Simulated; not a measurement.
Entries from a set of simulations; values are calculated unless marked as measured.

```
AlRu (Pm-3m): from the cell to its phonons
1.0
     2.97549    0.00000    0.00000
     0.00000    2.97549    0.00000
     0.00000    0.00000    2.97549
Al Ru
1 1
Direct
  0.00000 0.00000 0.00000
  0.50000 0.50000 0.50000
# method: DFT PBEsol, scalar-relativistic, plane waves, PAW
# program: unnamed code
# settings of one run: cutoff 420 eV, 12×12×12 k-mesh, 4×4×4 q-mesh, Methfessel-Paxton occupations, smearing width 0.15 eV
# cost: 4 runs, 4.8 min in all on 4 threads of Arm Neoverse N1, shared host (the runs of this entry)
# notes: With no gap, or one that is small against the smearing, the frequencies hang on the k mesh and the smearing, most of all near Kohn anomalies. The phonon runs are without spin polarisation, although the cell has an odd electron count. These are harmonic frequencies at zero temperature: anharmonic shifts, linewidths and thermal expansion are left out.
# space group after relaxation (within 0.01 Å): Pm-3m
# volume per atom: 13.2 Å³
# electronic character: no gap on this mesh
# highest optical mode at the zone centre (no LO-TO term): 322 cm⁻¹
# lowest optical zone-centre mode: 322 cm⁻¹
# lowest mode on the q mesh (acoustic modes at Γ apart): 92.2 cm⁻¹
# highest frequency on the path or at a solved wavevector: 363 cm⁻¹
# zero-point energy per atom: 44.9 meV
# heat capacity at 300 K: 22.1 J/(mol atoms K)
# vibrational entropy at 300 K: 24.9 J/(mol atoms K)
# Debye temperature (second moment): 479 K
# imaginary modes on the 4×4×4 q mesh: none
```

[Logs are printed without paths, hosts, clocks, repeated set-up lines and the standing remarks that a program may print on its own settings, such as how far it seeks lower states.]

[Hosts, paths, dates, database ids (printed as entryN), source tags and the programs' standing remarks are cut or masked in the printed files.]
